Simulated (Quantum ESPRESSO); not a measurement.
# ZrO2 (Cubic zirconia): what a setting does to the phonons, part 3 of 4

Wanted: convergence of the phonon frequencies of ZrO2 (Cubic zirconia).

Quantum ESPRESSO 7.5; DFT LDA, scalar-relativistic, plane waves, PseudoDojo norm-conserving pseudopotentials.

So far. Step 6 (Modes with the sum rule): The rule moves no optical mode by more than 0.1 cm⁻¹. Step 7 (The LO-TO splitting (1 0 0)): The field moves one mode, from 265 to 667 cm⁻¹; the others stay. The relaxed cell has a = 5.024 Å (conventional setting).

The database entry behind the starting cell differs from later determinations by our own check (about 0.5 % short), so it need not match the best structure at ambient conditions.

### 9. Linear response at Γ, k mesh 4×4×4

It starts from a fresh copy of the ground state of step 8.

ph.in

```
phonons
 &inputph
    prefix='x',
    outdir='./tmp',
    fildyn='s.dyn',
    tr2_ph=1.0d-18,
    epsil=.true.,
 /
0.000000000000 0.000000000000 0.000000000000
```

Launch:

```console
$ OMP_NUM_THREADS=1 mpirun -n 4 ph.x -nk 4 -in ph.in > ph.out
```

The log of the run:

```text
[banners, grids, parts of the stress and lines that vanish by symmetry left out]
[banner, memory and clock lines left out]
Program PHONON v.7.5

[...]
Exchange-correlation= PW
                           (   1   4   0   0   0   0   0)
[...]
kinetic-energy cut-off    =      92.0000  Ry
     charge density cut-off    =     368.0000  Ry
     convergence threshold     =      1.0E-18
[...]
Exchange-correlation= PW
                           (   1   4   0   0   0   0   0)
[...]
q = (   0.0000000   0.0000000   0.0000000 )
     49 Sym.Ops. (with q -> -q+G )
     G cutoff =  840.3082  (  25605 G-vectors)     FFT grid: ( 45, 45, 45)
     number of k points=     8
[...]
Mode symmetry, O_h (m-3m)  point group:
[...]
Dielectric constant
[...]
End of electric fields calculation
          Dielectric constant in cartesian axis
          (       5.787559080       0.000000000       0.000000000 )
[...]
Effective charges Sum: Mean:       -0.00778
[...]
Effective charges (d Force / dE) in cartesian axis with asr applied:
           atom    1  Zr    Mean Z*:        5.75096
[...]
atom    2  O     Mean Z*:       -2.87548
[...]
atom    3  O     Mean Z*:       -2.87548
[...]
q = (    0.000000000   0.000000000   0.000000000 )
[...]
freq (    1) =      -0.006864 [THz] =      -0.228968 [cm-1]
     freq (    2) =      -0.006864 [THz] =      -0.228968 [cm-1]
     freq (    3) =      -0.006864 [THz] =      -0.228968 [cm-1]
     freq (    4) =       7.920032 [THz] =     264.183839 [cm-1]
     freq (    5) =       7.920032 [THz] =     264.183839 [cm-1]
     freq (    6) =       7.920032 [THz] =     264.183839 [cm-1]
     freq (    7) =      17.467752 [THz] =     582.661504 [cm-1]
     freq (    8) =      17.467752 [THz] =     582.661504 [cm-1]
     freq (    9) =      17.467752 [THz] =     582.661504 [cm-1]
[...]
Mode symmetry, O_h (m-3m)  point group:
     freq (   1-   3) =         -0.2  [cm-1]   --> T_1u G_15  G_4- I
     freq (   4-   6) =        264.2  [cm-1]   --> T_1u G_15  G_4- I
     freq (   7-   9) =        582.7  [cm-1]   --> T_2g G_25' G_5+ R
```

It took 82 s on 4 MPI ranks of Arm Neoverse V1, shared host.

### 10. Ground state, k mesh 6×6×6

scf.in

```
 &control
    calculation='scf',
    prefix='x',
    outdir='./tmp',
    pseudo_dir='./pseudo',
    tprnfor=.true.,
    tstress=.true.,
 /
 &system
    ibrav=2,
    celldm(1)=9.49456891,
    nat=3,
    ntyp=2,
    ecutwfc=92.0,
    occupations='fixed',
    nbnd=14,
 /
 &electrons
    conv_thr=1.0d-12,
    mixing_beta=0.7,
    electron_maxstep=100,
 /
ATOMIC_SPECIES
 Zr     91.2240  Zr.upf
 O      15.9990  O.upf
ATOMIC_POSITIONS crystal
 Zr     0.000000000   0.000000000   0.000000000
 O      0.750000000   0.750000000   0.750000000
 O      0.250000000   0.250000000   0.250000000
K_POINTS automatic
 6 6 6 0 0 0
```

Launch:

```console
$ OMP_NUM_THREADS=1 mpirun -n 4 pw.x -nk 4 -in scf.in > scf.out
```

The log of the run:

```text
[banners, grids, parts of the stress and lines that vanish by symmetry left out]
[banner, memory and clock lines left out]
Program PWSCF v.7.5

[...]
kinetic-energy cutoff     =      92.0000  Ry
     charge density cutoff     =     368.0000  Ry
     scf convergence threshold =      1.0E-12
[...]
Exchange-correlation= SLA  PW   NOGX NOGC
                           (   1   4   0   0   0   0   0)
[...]
48 Sym. Ops., with inversion, found
[...]
number of k points=    16
[...]
End of self-consistent calculation
[...]
highest occupied, lowest unoccupied level (ev):    12.5046   15.8622
!    total energy              =    -167.86050510 Ry
[...]
convergence has been achieved in  16 iterations
[...]
atom    1 type  1   force =     0.00000000    0.00000000    0.00000000
     atom    2 type  2   force =     0.00000000    0.00000000   -0.00000000
     atom    3 type  2   force =    -0.00000000   -0.00000000    0.00000000
     Total force =     0.000000     Total SCF correction =     0.000000
[...]
total   stress  (Ry/bohr**3)                   (kbar)     P=        0.04
[...]
XML data file, charge density, pseudopotentials, collected wavefunctions
```

It took 8.7 s on 4 MPI ranks.

### 11. Linear response at Γ, k mesh 6×6×6

It starts from a fresh copy of the ground state of step 10.

ph.in is that of step 9.

Launch:

```console
$ OMP_NUM_THREADS=1 mpirun -n 4 ph.x -nk 4 -in ph.in > ph.out
```

The log of the run:

```text
[banners, grids, parts of the stress and lines that vanish by symmetry left out]
[banner, memory and clock lines left out]
Program PHONON v.7.5

[...]
Exchange-correlation= PW
                           (   1   4   0   0   0   0   0)
[...]
kinetic-energy cut-off    =      92.0000  Ry
     charge density cut-off    =     368.0000  Ry
     convergence threshold     =      1.0E-18
[...]
Exchange-correlation= PW
                           (   1   4   0   0   0   0   0)
[...]
q = (   0.0000000   0.0000000   0.0000000 )
     49 Sym.Ops. (with q -> -q+G )
     G cutoff =  840.3082  (  25605 G-vectors)     FFT grid: ( 45, 45, 45)
     number of k points=    16
[...]
Mode symmetry, O_h (m-3m)  point group:
[...]
Dielectric constant
[...]
End of electric fields calculation
          Dielectric constant in cartesian axis
          (       5.773338925      -0.000000000      -0.000000000 )
[...]
Effective charges Sum: Mean:       -0.00007
[...]
Effective charges (d Force / dE) in cartesian axis with asr applied:
           atom    1  Zr    Mean Z*:        5.74317
[...]
atom    2  O     Mean Z*:       -2.87158
[...]
atom    3  O     Mean Z*:       -2.87158
[...]
q = (    0.000000000   0.000000000   0.000000000 )
[...]
freq (    1) =       0.034476 [THz] =       1.149984 [cm-1]
     freq (    2) =       0.034476 [THz] =       1.149984 [cm-1]
     freq (    3) =       0.034476 [THz] =       1.149984 [cm-1]
     freq (    4) =       7.943101 [THz] =     264.953339 [cm-1]
     freq (    5) =       7.943101 [THz] =     264.953339 [cm-1]
     freq (    6) =       7.943101 [THz] =     264.953339 [cm-1]
     freq (    7) =      17.471625 [THz] =     582.790687 [cm-1]
     freq (    8) =      17.471625 [THz] =     582.790687 [cm-1]
     freq (    9) =      17.471625 [THz] =     582.790687 [cm-1]
[...]
Mode symmetry, O_h (m-3m)  point group:
     freq (   1-   3) =          1.1  [cm-1]   --> T_1u G_15  G_4- I
     freq (   4-   6) =        265.0  [cm-1]   --> T_1u G_15  G_4- I
     freq (   7-   9) =        582.8  [cm-1]   --> T_2g G_25' G_5+ R
```

The job ended after 2.6 min (4 MPI ranks).

### 12. Zone-centre response, k mesh 8×8×8

It starts from a fresh copy of the ground state of step 4.

ph.in is that of step 11.

The log of the run:

```text
[banners, grids, parts of the stress and lines that vanish by symmetry left out]
[banner, memory and clock lines left out]
Program PHONON v.7.5

[...]
Exchange-correlation= PW
                           (   1   4   0   0   0   0   0)
[...]
kinetic-energy cut-off    =      92.0000  Ry
     charge density cut-off    =     368.0000  Ry
     convergence threshold     =      1.0E-18
[...]
Exchange-correlation= PW
                           (   1   4   0   0   0   0   0)
[...]
q = (   0.0000000   0.0000000   0.0000000 )
     49 Sym.Ops. (with q -> -q+G )
     G cutoff =  840.3082  (  25605 G-vectors)     FFT grid: ( 45, 45, 45)
     number of k points=    29
[...]
Mode symmetry, O_h (m-3m)  point group:
[...]
Dielectric constant
[...]
End of electric fields calculation
          Dielectric constant in cartesian axis
          (       5.770393253      -0.000000000      -0.000000000 )
[...]
Effective charges Sum: Mean:        0.00031
[...]
Effective charges (d Force / dE) in cartesian axis with asr applied:
           atom    1  Zr    Mean Z*:        5.74211
[...]
atom    2  O     Mean Z*:       -2.87105
[...]
atom    3  O     Mean Z*:       -2.87105
[...]
q = (    0.000000000   0.000000000   0.000000000 )
[...]
freq (    1) =       0.034547 [THz] =       1.152378 [cm-1]
     freq (    2) =       0.034547 [THz] =       1.152378 [cm-1]
     freq (    3) =       0.034547 [THz] =       1.152378 [cm-1]
     freq (    4) =       7.944273 [THz] =     264.992432 [cm-1]
     freq (    5) =       7.944273 [THz] =     264.992432 [cm-1]
     freq (    6) =       7.944273 [THz] =     264.992432 [cm-1]
     freq (    7) =      17.471812 [THz] =     582.796912 [cm-1]
     freq (    8) =      17.471812 [THz] =     582.796912 [cm-1]
     freq (    9) =      17.471812 [THz] =     582.796912 [cm-1]
[...]
Mode symmetry, O_h (m-3m)  point group:
     freq (   1-   3) =          1.2  [cm-1]   --> T_1u G_15  G_4- I
     freq (   4-   6) =        265.0  [cm-1]   --> T_1u G_15  G_4- I
     freq (   7-   9) =        582.8  [cm-1]   --> T_2g G_25' G_5+ R
```

Elapsed: 4.8 min, on 4 MPI ranks; 19 min of CPU time.

The highest optical mode without the LO-TO term lies at 582.8 cm⁻¹, +0.0 from the run before, and the lowest at 265.0 cm⁻¹.

### 13. Ground state, k mesh 10×10×10

Changes to scf.in since step 10:

```diff
@@ -30,2 +30,2 @@
 K_POINTS automatic
- 6 6 6 0 0 0
+ 10 10 10 0 0 0
```

Launch:

```console
$ OMP_NUM_THREADS=1 mpirun -n 4 pw.x -nk 4 -in scf.in > scf.out
```

The log of the run:

```text
[banners, grids, parts of the stress and lines that vanish by symmetry left out]
[banner, memory and clock lines left out]
Program PWSCF v.7.5

[...]
kinetic-energy cutoff     =      92.0000  Ry
     charge density cutoff     =     368.0000  Ry
     scf convergence threshold =      1.0E-12
[...]
Exchange-correlation= SLA  PW   NOGX NOGC
                           (   1   4   0   0   0   0   0)
[...]
48 Sym. Ops., with inversion, found
[...]
number of k points=    47
[...]
End of self-consistent calculation
[...]
highest occupied, lowest unoccupied level (ev):    12.5046   15.8623
!    total energy              =    -167.86050713 Ry
[...]
convergence has been achieved in  18 iterations
[...]
atom    1 type  1   force =     0.00000000    0.00000000    0.00000000
     atom    2 type  2   force =     0.00000000    0.00000000    0.00000000
     atom    3 type  2   force =     0.00000000    0.00000000    0.00000000
     Total force =     0.000000     Total SCF correction =     0.000000
[...]
total   stress  (Ry/bohr**3)                   (kbar)     P=        0.03
[...]
XML data file, charge density, pseudopotentials, collected wavefunctions
```

It took 23 s on 4 MPI ranks.

### 14. Zone-centre response, k mesh 10×10×10

It starts from a fresh copy of the ground state of step 13.

ph.in is that of step 12.

Launch:

```console
$ OMP_NUM_THREADS=1 mpirun -n 4 ph.x -nk 4 -in ph.in > ph.out
```

The log of the run:

```text
[banners, grids, parts of the stress and lines that vanish by symmetry left out]
[banner, memory and clock lines left out]
Program PHONON v.7.5

[...]
Exchange-correlation= PW
                           (   1   4   0   0   0   0   0)
[...]
kinetic-energy cut-off    =      92.0000  Ry
     charge density cut-off    =     368.0000  Ry
     convergence threshold     =      1.0E-18
[...]
Exchange-correlation= PW
                           (   1   4   0   0   0   0   0)
[...]
q = (   0.0000000   0.0000000   0.0000000 )
     49 Sym.Ops. (with q -> -q+G )
     G cutoff =  840.3082  (  25605 G-vectors)     FFT grid: ( 45, 45, 45)
     number of k points=    47
[...]
Mode symmetry, O_h (m-3m)  point group:
[...]
Dielectric constant
[...]
End of electric fields calculation
          Dielectric constant in cartesian axis
          (       5.770296465      -0.000000000      -0.000000000 )
[...]
Effective charges Sum: Mean:        0.00018
[...]
Effective charges (d Force / dE) in cartesian axis with asr applied:
           atom    1  Zr    Mean Z*:        5.74206
[...]
atom    2  O     Mean Z*:       -2.87103
[...]
atom    3  O     Mean Z*:       -2.87103
[...]
q = (    0.000000000   0.000000000   0.000000000 )
[...]
freq (    1) =      -0.025855 [THz] =      -0.862440 [cm-1]
     freq (    2) =      -0.025855 [THz] =      -0.862440 [cm-1]
     freq (    3) =      -0.025855 [THz] =      -0.862440 [cm-1]
     freq (    4) =       7.943796 [THz] =     264.976501 [cm-1]
     freq (    5) =       7.943796 [THz] =     264.976501 [cm-1]
     freq (    6) =       7.943796 [THz] =     264.976501 [cm-1]
     freq (    7) =      17.471458 [THz] =     582.785119 [cm-1]
     freq (    8) =      17.471458 [THz] =     582.785119 [cm-1]
     freq (    9) =      17.471458 [THz] =     582.785119 [cm-1]
[...]
Mode symmetry, O_h (m-3m)  point group:
     freq (   1-   3) =         -0.9  [cm-1]   --> T_1u G_15  G_4- I
     freq (   4-   6) =        265.0  [cm-1]   --> T_1u G_15  G_4- I
     freq (   7-   9) =        582.8  [cm-1]   --> T_2g G_25' G_5+ R
```

It took 7.4 min on 4 MPI ranks.

The highest optical mode without the LO-TO term lies at 582.8 cm⁻¹, -0.0 from the run before, and the lowest at 265.0 cm⁻¹.

### 15. Ground state, k mesh 12×12×12

Changes to scf.in since step 13:

```diff
@@ -30,2 +30,2 @@
 K_POINTS automatic
- 10 10 10 0 0 0
+ 12 12 12 0 0 0
```

Launch:

```console
$ OMP_NUM_THREADS=1 mpirun -n 4 pw.x -nk 4 -in scf.in > scf.out
```

The log of the run:

```text
[banners, grids, parts of the stress and lines that vanish by symmetry left out]
[banner, memory and clock lines left out]
Program PWSCF v.7.5

[...]
kinetic-energy cutoff     =      92.0000  Ry
     charge density cutoff     =     368.0000  Ry
     scf convergence threshold =      1.0E-12
[...]
Exchange-correlation= SLA  PW   NOGX NOGC
                           (   1   4   0   0   0   0   0)
[...]
48 Sym. Ops., with inversion, found
[...]
number of k points=    72
[...]
End of self-consistent calculation
[...]
highest occupied, lowest unoccupied level (ev):    12.5046   15.8623
!    total energy              =    -167.86050711 Ry
[...]
convergence has been achieved in  21 iterations
[...]
atom    1 type  1   force =     0.00000000    0.00000000    0.00000000
     atom    2 type  2   force =     0.00000000    0.00000000    0.00000000
     atom    3 type  2   force =     0.00000000    0.00000000    0.00000000
     Total force =     0.000000     Total SCF correction =     0.000000
[...]
total   stress  (Ry/bohr**3)                   (kbar)     P=        0.03
[...]
XML data file, charge density, pseudopotentials, collected wavefunctions
```

It took 38 s on 4 MPI ranks.

### 16. Linear response at Γ, k mesh 12×12×12

It starts from a fresh copy of the ground state of step 15.

ph.in is that of step 14.

Launch:

```console
$ OMP_NUM_THREADS=1 mpirun -n 4 ph.x -nk 4 -in ph.in > ph.out
```

The log of the run:

```text
[banners, grids, parts of the stress and lines that vanish by symmetry left out]
[banner, memory and clock lines left out]
Program PHONON v.7.5

[...]
Exchange-correlation= PW
                           (   1   4   0   0   0   0   0)
[...]
kinetic-energy cut-off    =      92.0000  Ry
     charge density cut-off    =     368.0000  Ry
     convergence threshold     =      1.0E-18
[...]
Exchange-correlation= PW
                           (   1   4   0   0   0   0   0)
[...]
q = (   0.0000000   0.0000000   0.0000000 )
     49 Sym.Ops. (with q -> -q+G )
     G cutoff =  840.3082  (  25605 G-vectors)     FFT grid: ( 45, 45, 45)
     number of k points=    72
[...]
Mode symmetry, O_h (m-3m)  point group:
[...]
Dielectric constant
[...]
End of electric fields calculation
          Dielectric constant in cartesian axis
          (       5.770370859      -0.000000000      -0.000000000 )
[...]
Effective charges Sum: Mean:        0.00011
[...]
Effective charges (d Force / dE) in cartesian axis with asr applied:
           atom    1  Zr    Mean Z*:        5.74208
[...]
atom    2  O     Mean Z*:       -2.87104
[...]
atom    3  O     Mean Z*:       -2.87104
[...]
q = (    0.000000000   0.000000000   0.000000000 )
[...]
freq (    1) =       0.026196 [THz] =       0.873792 [cm-1]
     freq (    2) =       0.026196 [THz] =       0.873792 [cm-1]
     freq (    3) =       0.026196 [THz] =       0.873792 [cm-1]
     freq (    4) =       7.944073 [THz] =     264.985755 [cm-1]
     freq (    5) =       7.944073 [THz] =     264.985755 [cm-1]
     freq (    6) =       7.944073 [THz] =     264.985755 [cm-1]
     freq (    7) =      17.471620 [THz] =     582.790516 [cm-1]
     freq (    8) =      17.471620 [THz] =     582.790516 [cm-1]
     freq (    9) =      17.471620 [THz] =     582.790516 [cm-1]
[...]
Mode symmetry, O_h (m-3m)  point group:
     freq (   1-   3) =          0.9  [cm-1]   --> T_1u G_15  G_4- I
     freq (   4-   6) =        265.0  [cm-1]   --> T_1u G_15  G_4- I
     freq (   7-   9) =        582.8  [cm-1]   --> T_2g G_25' G_5+ R
```

The job ended after 11 min (4 MPI ranks; 45 min of CPU time).

The highest optical mode without the LO-TO term lies at 582.8 cm⁻¹, +0.0 from the run before, and the lowest at 265.0 cm⁻¹.

### 17. Self-consistent run for the response, k mesh 14×14×14

Changes to scf.in since step 15:

```diff
@@ -30,2 +30,2 @@
 K_POINTS automatic
- 12 12 12 0 0 0
+ 14 14 14 0 0 0
```

Launch:

```console
$ OMP_NUM_THREADS=1 mpirun -n 4 pw.x -nk 4 -in scf.in > scf.out
```

The log of the run:

```text
[banners, grids, parts of the stress and lines that vanish by symmetry left out]
[banner, memory and clock lines left out]
Program PWSCF v.7.5

[...]
kinetic-energy cutoff     =      92.0000  Ry
     charge density cutoff     =     368.0000  Ry
     scf convergence threshold =      1.0E-12
[...]
Exchange-correlation= SLA  PW   NOGX NOGC
                           (   1   4   0   0   0   0   0)
[...]
48 Sym. Ops., with inversion, found
[...]
number of k points=   104
[...]
End of self-consistent calculation
[...]
highest occupied, lowest unoccupied level (ev):    12.5046   15.8623
!    total energy              =    -167.86050713 Ry
[...]
convergence has been achieved in  19 iterations
[...]
atom    1 type  1   force =     0.00000000    0.00000000    0.00000000
     atom    2 type  2   force =     0.00000000    0.00000000    0.00000000
     atom    3 type  2   force =     0.00000000   -0.00000000   -0.00000000
     Total force =     0.000000     Total SCF correction =     0.000000
[...]
total   stress  (Ry/bohr**3)                   (kbar)     P=        0.03
[...]
XML data file, charge density, pseudopotentials, collected wavefunctions
```

Wall time 51 s (4 MPI ranks); 3.4 min of CPU time.

### 18. Linear response at Γ, k mesh 14×14×14

It starts from a fresh copy of the ground state of step 17.

ph.in is that of step 16.

Launch:

```console
$ OMP_NUM_THREADS=1 mpirun -n 4 ph.x -nk 4 -in ph.in > ph.out
```

The log of the run:

```text
[banners, grids, parts of the stress and lines that vanish by symmetry left out]
[banner, memory and clock lines left out]
Program PHONON v.7.5

[...]
Exchange-correlation= PW
                           (   1   4   0   0   0   0   0)
[...]
kinetic-energy cut-off    =      92.0000  Ry
     charge density cut-off    =     368.0000  Ry
     convergence threshold     =      1.0E-18
[...]
Exchange-correlation= PW
                           (   1   4   0   0   0   0   0)
[...]
q = (   0.0000000   0.0000000   0.0000000 )
     49 Sym.Ops. (with q -> -q+G )
     G cutoff =  840.3082  (  25605 G-vectors)     FFT grid: ( 45, 45, 45)
     number of k points=   104
[...]
Mode symmetry, O_h (m-3m)  point group:
[...]
Dielectric constant
[...]
End of electric fields calculation
          Dielectric constant in cartesian axis
          (       5.770422346       0.000000000       0.000000000 )
[...]
Effective charges Sum: Mean:        0.00007
[...]
Effective charges (d Force / dE) in cartesian axis with asr applied:
           atom    1  Zr    Mean Z*:        5.74209
[...]
atom    2  O     Mean Z*:       -2.87104
[...]
atom    3  O     Mean Z*:       -2.87104
[...]
q = (    0.000000000   0.000000000   0.000000000 )
[...]
freq (    1) =      -0.020278 [THz] =      -0.676414 [cm-1]
     freq (    2) =      -0.020278 [THz] =      -0.676414 [cm-1]
     freq (    3) =      -0.020278 [THz] =      -0.676414 [cm-1]
     freq (    4) =       7.943857 [THz] =     264.978556 [cm-1]
     freq (    5) =       7.943857 [THz] =     264.978556 [cm-1]
     freq (    6) =       7.943857 [THz] =     264.978556 [cm-1]
     freq (    7) =      17.471489 [THz] =     582.786133 [cm-1]
     freq (    8) =      17.471489 [THz] =     582.786133 [cm-1]
     freq (    9) =      17.471489 [THz] =     582.786133 [cm-1]
[...]
Mode symmetry, O_h (m-3m)  point group:
     freq (   1-   3) =         -0.7  [cm-1]   --> T_1u G_15  G_4- I
     freq (   4-   6) =        265.0  [cm-1]   --> T_1u G_15  G_4- I
     freq (   7-   9) =        582.8  [cm-1]   --> T_2g G_25' G_5+ R
```

It took 16 min on 4 MPI ranks.

The highest optical mode without the LO-TO term lies at 582.8 cm⁻¹, +0.0 from the run before, and the lowest at 265.0 cm⁻¹.

[end of part 3 of 4]

[Host names and launcher messages were left out of these logs when they were recorded.]

[Logs are printed without paths, hosts, clocks, repeated set-up lines and the standing remarks that a program may print on its own settings, such as how far it seeks lower states.]

[Hosts, paths, dates, database ids (printed as entryN), source tags and the programs' standing remarks are cut or masked in the printed files.]
